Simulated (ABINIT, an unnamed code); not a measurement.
Planning a run of ABINIT 10.8.3.22 (patched build) on RbBr (Fm-3m). The input:

```
acell 3*1.0 Angstrom
rprim 
  0.000000000000 3.427000000000 3.427000000000
  3.427000000000 0.000000000000 3.427000000000
  3.427000000000 3.427000000000 -0.000000000000
ntypat 2
znucl 37 35
natom 2
typat 1 2
xred 
  0.000000000000 0.000000000000 0.000000000000
  0.500000000000 0.500000000000 0.500000000000
pp_dirpath "pseudos"
pseudos "Rb.upf, Br.upf"
ecut 19
ngkpt 4 4 4
nshiftk 1
shiftk 0 0 0
kptopt 1
chksymbreak 0
istwfk *1
occopt 1
irdwfk 1
optdriver 3
nband 47
ecuteps 3.6
inclvkb 2
awtr 1
symchi 1
indata_prefix "in"
outdata_prefix "out"
tmpdata_prefix "tmp"
```

The database entry behind the starting cell differs from later determinations by our own check (about 0.5 % short), so it need not match the best structure at ambient conditions.

```sh
abinit run.abi > log
```

Estimate wall time and host memory on 1 MPI rank of Arm Neoverse V1, shared host.

It took 18 s; on shared hardware allow 9.1 s to 37 s. Peak host memory was 0.17 GiB.

[Paths, hosts, dates, memory and timing lines, banners, echoed tables and standing remarks are left out of the program output.]

[Logs are printed without paths, hosts, clocks, repeated set-up lines and the standing remarks that a program may print on its own settings, such as how far it seeks lower states.]

[Runs of the session that timed out or met a known fault of the program may be left out.]

[Hosts, paths, dates, database ids (printed as entryN), source tags and the programs' standing remarks are cut or masked in the printed files.]

[G0W0 gaps are taken among the corrected bands and points alone; a level outside them can change the order at an edge.]

[Where the unnamed code stands beside ABINIT at settings called matched, ABINIT's density can come from a denser mesh and the files from another edition; pairs whose starting gaps differed by over 0.03 eV were left out, so agreement reads better than it is.]
